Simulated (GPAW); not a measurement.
# Monolayer T-MgBr2: surface electronic structure, part 3 of 3

Wanted: the bands by layer, the work function or ionisation potential, and valence spectra of monolayer T-MgBr2.

GPAW 26.7.0; DFT, PBEsol, PAW datasets of GPAW, plane waves, scalar-relativistic.

So far, gap on the k-mesh (eV): step 2 (relaxation) 4.83.

## 3. Bands by layer (continued)

From the valence-band maximum. Table of planar mean, electrostatic potential by z:

z (Å), planar mean, electrostatic potential (eV) and a bar from the least value:
```
      0.0        7.3 ##############################
      0.5        7.3 ##############################
      1.0        7.3 ##############################
      1.5        7.3 ##############################
      2.0        7.3 ##############################
      2.5        7.3 ##############################
      3.0        7.3 ##############################
      3.5        7.3 ##############################
      4.0        7.3 ##############################
      4.5        7.3 ##############################
      5.0        7.3 ##############################
      5.5        7.3 ##############################
      6.0        7.0 #############################
      6.5        5.7 ###########################
      7.0        0.0 #################
      7.5       -9.9 
      8.0       -4.2 ##########
      8.5       -0.8 ################
      9.0       -4.0 ##########
      9.5       -1.5 ###############
     10.0       -2.2 ##############
     10.5      -10.0 
     11.0       -2.8 ############
     11.5        4.9 ##########################
     12.0        6.8 #############################
     12.5        7.2 ##############################
     13.0        7.3 ##############################
     13.5        7.3 ##############################
     14.0        7.3 ##############################
     14.5        7.3 ##############################
     15.0        7.3 ##############################
     15.5        7.3 ##############################
     16.0        7.3 ##############################
     16.5        7.3 ##############################
     17.0        7.3 ##############################
     17.5        7.3 ##############################
     18.0        7.3 ##############################
```

The DOS has structure finer than the step of the table below, so its rows give means over 0.5 eV, whole bins alone (the curve runs from -15.0 to 7.93 eV). Peaks (eV: height): -12.97: 9.54, -2.87: 4.96, -1.37: 4.76, -0.47: 9.30, 6.23: 2.81, 6.93: 2.90, 7.43: 5.57.

DOS against E, zero at the valence-band maximum; means over each step:

| E (eV) | DOS (states/eV/cell) |
| --- | --- |
| -14.5 | 0 |
| -14.0 | 0.0629 |
| -13.5 | 1.79 |
| -13.0 | 6.05 |
| -12.5 | 0.103 |
| -12.0 | 0 |
| -11.5 | 0 |
| -11.0 | 0 |
| -10.5 | 0 |
| -10.0 | 0 |
| -9.5 | 0 |
| -9.0 | 0 |
| -8.5 | 0 |
| -8.0 | 0 |
| -7.5 | 0 |
| -7.0 | 0 |
| -6.5 | 0 |
| -6.0 | 0 |
| -5.5 | 0 |
| -5.0 | 0 |
| -4.5 | 0 |
| -4.0 | 2.4e-4 |
| -3.5 | 0.838 |
| -3.0 | 3.67 |
| -2.5 | 2.31 |
| -2.0 | 1.48 |
| -1.5 | 3.61 |
| -1.0 | 4.00 |
| -0.5 | 7.04 |
| 0.0 | 1.06 |
| 0.5 | 6.4e-4 |
| 1.0 | 0 |
| 1.5 | 0 |
| 2.0 | 0 |
| 2.5 | 0 |
| 3.0 | 0 |
| 3.5 | 0 |
| 4.0 | 0 |
| 4.5 | 0.00598 |
| 5.0 | 0.176 |
| 5.5 | 0.824 |
| 6.0 | 1.87 |
| 6.5 | 1.93 |
| 7.0 | 2.35 |
| 7.5 | 4.03 |

Electrostatic potential energy averaged over the atom's compensation charge by atom:

| atom | electrostatic potential energy averaged over the atom's compensation charge (eV) |
| --- | --- |
| Br1 | -118 |
| Mg2 | -59 |
| Br3 | -118 |

States with weight above 0.08 nearest the zero at K of the zone, within the window kept, -3.5 to 7.3 eV (levels that the program groups as degenerate share a row):

| E (eV) | weight, total | weight, top | weight, middle |
| --- | --- | --- | --- |
| -2.98 | 1.00 | 0.29 | 0.14 |
| -2.46 | 2.00 | 0.59 | 0.32 |
| -1.84 | 1.00 | 0.37 | 0.03 |
| -0.72 | 2.00 | 0.63 | 0.24 |
| 6.39 | 1.00 | 0.22 | 0.38 |

States with weight above 0.08 nearest the zero at Γ of the zone, within the window kept, -3.5 to 7.3 eV (levels that the program groups as degenerate share a row):

| E (eV) | weight, total | weight, top | weight, middle |
| --- | --- | --- | --- |
| -3.00 | 1.00 | 0.26 | 0.30 |
| -0.59 | 1.00 | 0.29 | 0.11 |
| -0.32 | 2.00 | 0.69 | 0.14 |
| 0.00 | 2.00 | 0.73 | 0.09 |
| 4.83 | 1.00 | 0.29 | 0.15 |
| 5.96 | 1.00 | 0.31 | 0.10 |
| 7.09 | 1.00 | 0.18 | 0.01 |
| 7.15 | 1.00 | 0.33 | 0.04 |

States with weight above 0.08 nearest the zero at M of the zone, within the window kept, -3.5 to 7.3 eV (levels that the program groups as degenerate share a row):

| E (eV) | weight, total | weight, top | weight, middle |
| --- | --- | --- | --- |
| -3.46 | 1.00 | 0.29 | 0.15 |
| -2.90 | 1.00 | 0.31 | 0.13 |
| -1.29 | 1.00 | 0.30 | 0.16 |
| -1.12 | 1.00 | 0.32 | 0.10 |
| -0.67 | 1.00 | 0.29 | 0.14 |
| -0.46 | 1.00 | 0.37 | 0.03 |
| 5.44 | 1.00 | 0.23 | 0.28 |
| 6.68 | 1.00 | 0.28 | 0.18 |
| 7.17 | 1.00 | 0.27 | 0.26 |

The largest force component on a free atom is 0.018 eV/Å, so the atoms are at rest for these settings too.

## 4. Maps in the surface zone

Analysers record intensity over the zone at fixed energy, so the same weights are taken on a square grid of wave vectors.

run.py reads:

```python
import json
import numpy as np
from ase import Atoms
from ase.parallel import paropen
from gpaw import GPAW, PW, FermiDirac, Mixer, MixerDif, setup_paths

setup_paths.insert(0, '.')
atoms = Atoms(['Br', 'Mg', 'Br'],
              cell=[[3.797357, -1.2e-05, 0.0], [-1.898689, 3.288601, 0.0], [0.0, 0.0, 18.13]],
              scaled_positions=[[0.333333, 0.666666, 0.583562], [-0.0, -0.0, 0.5], [0.666667, 0.333334, 0.416438]],
              pbc=(True, True, True))
params = dict(mode=PW(420),
              xc='PBEsol',
              kpts={'size': (12, 12, 1), 'gamma': True},
              occupations=FermiDirac(0.02),
              nbands=-8,
              maxiter=200,
              txt='gs.txt',
              mixer=Mixer(0.05, 8, 80))
atoms.calc = calc = GPAW(**params)
atoms.get_potential_energy()
ef = calc.get_fermi_level()
nk, ns = len(calc.get_ibz_k_points()), calc.get_number_of_spins()
out = dict(free=atoms.get_potential_energy(force_consistent=True), ef=ef, nel=calc.get_number_of_electrons(), cell=atoms.cell[:], frac=atoms.get_scaled_positions(wrap=False),
           eig=[[calc.get_eigenvalues(k, s) for k in range(nk)] for s in range(ns)], forces=atoms.get_forces(apply_constraint=False))
out['v'] = calc.get_electrostatic_potential().mean(axis=(0, 1))
kpts = [[0.286244, -0.261251, 0.0], [0.357619, -0.296939, 0.0], [0.428995, -0.332627, 0.0], [-0.499629, -0.368315, 0.0], ..., [0.0, 0.0, 0.0]]  # list cut here
bands = calc.fixed_density(kpts=kpts, symmetry='off', txt='bands.txt', convergence={'bands': -2})
out['band_e'] = [[bands.get_eigenvalues(k, s) for k in range(len(kpts))] for s in range(ns)]
bands.write('bands.gpw', mode='all')
with paropen('out.json', 'w') as f:
    json.dump(out, f, default=lambda a: a.tolist())
```

Launch:

```bash
> gpaw-setup -f PBEsol Br > setup.log
> gpaw-setup -f PBEsol Mg > setup.log
> OMP_NUM_THREADS=1 mpirun -n 4 gpaw python run.py > run.log
```

Numbers of over 12 decimals in the logs are rounded to 6 here.

What it wrote:

```text
__  _  _
 | _ |_)|_||  |
 |__||  | ||/\| - 26.7.0

units:  Angstrom and eV
cores:  4
OpenMP: True

Versions:

Paths:

Git-hashes:

OMP_NUM_THREADS: 1

Environment variables:
  GPAW_CPUPY:          False
  GPAW_DEBUG:          False
  GPAW_MPI_BACKEND:    cgpaw
  GPAW_MPI_OPTIONS:    None
  GPAW_NO_C_EXTENSION: False
  GPAW_NO_GPU_MPI:     False
  GPAW_TRACE:          False
  GPAW_USE_GPUS:       False

Input parameters:
  mode=PW(ecut=420.0),
  kpts=MonkhorstPack(size=(12, 12, 1), gamma=True),
  maxiter=200,
  mixer=Pulay(name='pulay', nmaxold=8, beta=0.05, weight=80, sigma=0.015, g_ss=None),
  nbands=-8,
  occupations=Occupations(name='fermi-dirac', width=0.02, fixmagmom=False),
  xc=XC(name='PBEsol')

Diagonalizing LCAO Hamiltonian
Converting LCAO to pw mode

        Br

       Mg
            Br

Atoms  # Å, Bohr magnetons
|   | symbol |         x |        y |         z |    initial magnetic moments |
|---|--------|-----------|----------|-----------|-----------------------------|
| 0 |     Br | -0.000007 | 2.192394 | 10.579979 | ( 0.0000,  0.0000,  0.0000) |
| 1 |     Mg |  0.000000 | 0.000000 |  9.065000 | ( 0.0000,  0.0000,  0.0000) |
| 2 |     Br |  1.898675 | 1.096195 |  7.550021 | ( 0.0000,  0.0000,  0.0000) |

Unit cell  # Å
| periodic |         x |         y |         z |   lengths |     angles |
|----------|-----------|-----------|-----------|-----------|------------|
|      yes |  3.797357 | -0.000012 |  0.000000 |  3.797357 |  90.000000 |
|      yes | -1.898689 |  3.288601 |  0.000000 |  3.797357 |  90.000000 |
|      yes |  0.000000 |  0.000000 | 18.130000 | 18.130000 | 120.000368 |

Number of symmetries: 2
Symmetry operations  # r_c * U_cc + t_c -> r_c
|   | kind |            matrix            |
|---|------|------------------------------|
| 0 |  E   |  1, 0, 0,  0, 1, 0,  0, 0, 1 |
| 1 |  i   | -1, 0, 0,  0,-1, 0,  0, 0,-1 |

BZ-sampling:
  Number of BZ points: 144
  Number of IBZ points: 74

  Monkhorst-Pack size: [12, 12, 1]
  Monkhorst-Pack shift: [0.041667, 0.041667, 0.0]

K-points  # in reciprocal-cell coordinates
|     |                                coordinates |     weight |
|-----|--------------------------------------------|------------|
|   0 | ( -0.00000000,  -0.00000000,   0.00000000) | 0.00694444 |
|   1 | ( -0.00000000,   0.08333333,   0.00000000) | 0.01388889 |
|   2 | ( -0.00000000,   0.16666667,   0.00000000) | 0.01388889 |
|   3 | ( -0.00000000,   0.25000000,   0.00000000) | 0.01388889 |
|   4 | ( -0.00000000,   0.33333333,   0.00000000) | 0.01388889 |
|   5 | ( -0.00000000,   0.41666667,   0.00000000) | 0.01388889 |
|   6 | ( -0.00000000,   0.50000000,   0.00000000) | 0.00694444 |
|   7 | (  0.08333333,  -0.41666667,   0.00000000) | 0.01388889 |
|   8 | (  0.08333333,  -0.33333333,   0.00000000) | 0.01388889 |
|   9 | (  0.08333333,  -0.25000000,   0.00000000) | 0.01388889 |
| ... |                                            |            |
|  73 | (  0.50000000,   0.50000000,   0.00000000) | 0.00694444 |

Plane wave coefficients: 4461
Cutoff: 420.0 eV

Spin-components: 1 (collinear spins)
Bands:           20
Projectors:      15
Spin-degeneracy: 2
Datatype:        complex128

  Storage: CPU
  Wave functions: 104_594_560 bytes (26_148_640 per core)
  Projectors: 115_054_016 bytes (28_763_504 per core)

Parallelization:
  kpt:    4
  domain: 1
  band:   1

Density:
  Valence electrons: 24.0
  Components: 1
  Grid points: [18 18 90]
  Charge: 0.0  # |e|

Potential:
  Grid points: [18 18 90]

species:
  Br:
    name:    Bromine
    Z:       35.0
    valence: 7
    core:    28
    charge:  0.0  # [|e|]
    compensation charges:
      type: gauss
      rc: 0.35  # [Å]
      lmax: 2
    cutoffs:
      filter: 1.98  # [Å]
      core: 2.38  # [Å]
    projectors
    | kind |    occ | energy [eV] | rcut [Å] |
    |------|--------|-------------|----------|
    |   4s |  2.000 |     -20.120 |    1.111 |
    |   4p |  5.000 |      -7.856 |    1.111 |
    |    s |        |       7.091 |    1.111 |
    |    p |        |      19.355 |    1.111 |
    |    d |        |       0.000 |    1.111 |

    Using partial waves for Br as LCAO basis

  Mg:
    name:    Magnesium
    Z:       12.0
    valence: 10
    core:    2
    charge:  0.0  # [|e|]
    compensation charges:
      type: gauss
      rc: 0.33  # [Å]
      lmax: 2
    cutoffs:
      filter: 1.86  # [Å]
      core: 0.54  # [Å]
    projectors
    | kind |    occ | energy [eV] | rcut [Å] |
    |------|--------|-------------|----------|
    |   2s |  2.000 |     -79.588 |    1.090 |
    |   3s |  2.000 |      -4.679 |    1.090 |
    |   2p |  6.000 |     -46.550 |    1.085 |
    |   3p |  0.000 |      -1.306 |    1.085 |
    |    d |        |       0.000 |    1.037 |

    Using partial waves for Mg as LCAO basis

Reference energy: -147148.398459  # eV

eigensolver:
  PPCG
  Converge bands: occupied
  niter=2

density mixing:
  Pulay-Mixer
  Linear mixing parameters: 0.05
  Old densities: 8
  Fourier metric: weight=80, sigma=0.015

occupation numbers:
  Fermi-Dirac:
    width: 0.0200  # eV

poisson solver:
  ecut: 3360.0  # eV

xc functional:
  name: PBEsol with 2 nearest neighbor stencil

Initialization done in: 1.288 s

convergence criteria:
- Maximum [total energy] change in last 3 cyles: 0.0005 eV / valence electron
- Maximum integral of absolute [dens]ity change: 0.0001 electrons / valence electron
- Maximum integral of absolute [eigenst]ate change: 4e-08 eV^2 / valence electron
maximum number of iterations: 200

SCF iterations
|iter     |     time |      energy | eigst |  dens |
|---------|----------|-------------|-------|-------|
|iter:   1|       0s |  -10.108602 | -0.38 |       |
|iter:   2|       3s |  -10.084654 | -1.86 | -1.34 |
|iter:   3|       6s |   -9.963407 | -1.88 | -1.38 |
|iter:   4|       8s |   -9.963101 | -2.64 | -1.71 |
|iter:   5|      11s |   -9.963976c| -2.58 | -1.80 |
|iter:   6|      14s |   -9.963837c| -3.16 | -2.23 |
|iter:   7|      16s |   -9.962757c| -3.82 | -2.57 |
|iter:   8|      19s |   -9.962753c| -4.52 | -3.19 |
|iter:   9|      22s |   -9.962752c| -4.93 | -3.45 |
|iter:  10|      25s |   -9.962754c| -5.37 | -3.93 |
|iter:  11|      27s |   -9.962753c| -5.71 | -3.99 |
|iter:  12|      30s |   -9.962753c| -6.14 | -4.87c|
|iter:  13|      33s |   -9.962753c| -6.50 | -5.25c|
|iter:  14|      35s |   -9.962753c| -6.90 | -5.76c|
|iter:  15|      38s |   -9.962753c| -7.28 | -5.78c|
|iter:  16|      40s |   -9.962753c| -7.66c| -6.16c|

Converged in 16 steps
SCF loop duration: 42.384 s (2.649 s/step)
Energy contributions relative to reference atoms: (reference = -147148.398459)

Energy contributions:
  Kinetic:          12.860237
  Coulomb:         -11.815701
  Zero:             -0.115904
  External:          0.000000
  Xc:              -10.891385
  Entropy:          -0.000000
  Spinorbit:         0.000000
  ----------------------------
  Free energy:      -9.962753
  Extrapolated:     -9.962753

dipole moment: (-2.724802, -4.719495, -0.000027)  # |e|*Ang

Fermi level: -1.905
Eigenvalues  # (at kpt = [-0.000, -0.000, 0.000])
| band index |      eig [eV] | occ [0-2] |
|------------|---------------|-----------|
|          0 |       -78.297 |     2.000 |
|        ... |               |           |
|          4 |       -18.084 |     2.000 |
|          5 |       -17.561 |     2.000 |
|          6 |        -7.382 |     2.000 |
|          7 |        -4.981 |     2.000 |
|          8 |        -4.710 |     2.000 |
|          9 |        -4.710 |     2.000 |
|         10 |        -4.387 |     2.000 |
|         11 |        -4.387 |     2.000 |
|         12 |         0.447 |     0.000 |
|         13 |         1.575 |     0.000 |
|         14 |         2.701 |     0.000 |
|         15 |         2.759 |     0.000 |
|         16 |         3.743 |     0.000 |
|         17 |         4.602 |     0.000 |
|         18 |         4.602 |     0.000 |
|         19 |         4.840 |     0.000 |

Gap: 4.834 eV
Transition (v -> c):
  (s=0, k=0, n=11, [-0.00, -0.00, 0.00]) -> (s=0, k=0, n=12, [-0.00, -0.00, 0.00])
No difference between direct/indirect transitions

Forces  # eV/Ang
|        x |        y |        z |
|----------|----------|----------|
|  0.00000 |  0.00001 | -0.01762 |  # Br   0
|  0.00000 |  0.00000 |  0.00000 |  # Mg   1
| -0.00000 | -0.00001 |  0.01762 |  # Br   2

Force computation time: 0.153  # s

timing:  # [seconds]
  Total:  129.437  # ━━━━━━━━━━━━━━━━━━━━━━━━━━━━━━━━━━━━━━━━━━━━━━━━━━━━━━━━
  Init:     0.844  # ╸
  SCF:     42.384  # ━━━━━━━━━━━━━━━━━━╸
  Forces:   0.153  #

Max RSS: 356.055  # MiB
```

Run time: 2.2 min. Hardware: 4 MPI ranks of Arm Neoverse V1, shared host; 8.7 min of CPU time.

## 5. Outcome

| Quantity | Value |
| --- | --- |
| ionisation potential | 7.32 eV |
| electron affinity (Kohn–Sham) | 2.48 eV |

What this shows: The valence top of monolayer T-MgBr2 lies 7.32 eV below the vacuum and the lowest empty level 2.48 eV. The gap on the path is direct at Γ. The affinity uses the Kohn–Sham gap, which is too small, so the true affinity is lower and the true ionisation potential usually higher.

[Logs are printed without paths, hosts, clocks, repeated set-up lines and the standing remarks that a program may print on its own settings, such as how far it seeks lower states.]

[Hosts, paths, dates, database ids (printed as entryN), source tags and the programs' standing remarks are cut or masked in the printed files.]

[Maps of the electrostatic potential energy from the unnamed code leave out the sawtooth potential of an applied field or a dipole correction, so their vacuum need not be flat; work functions include it.]
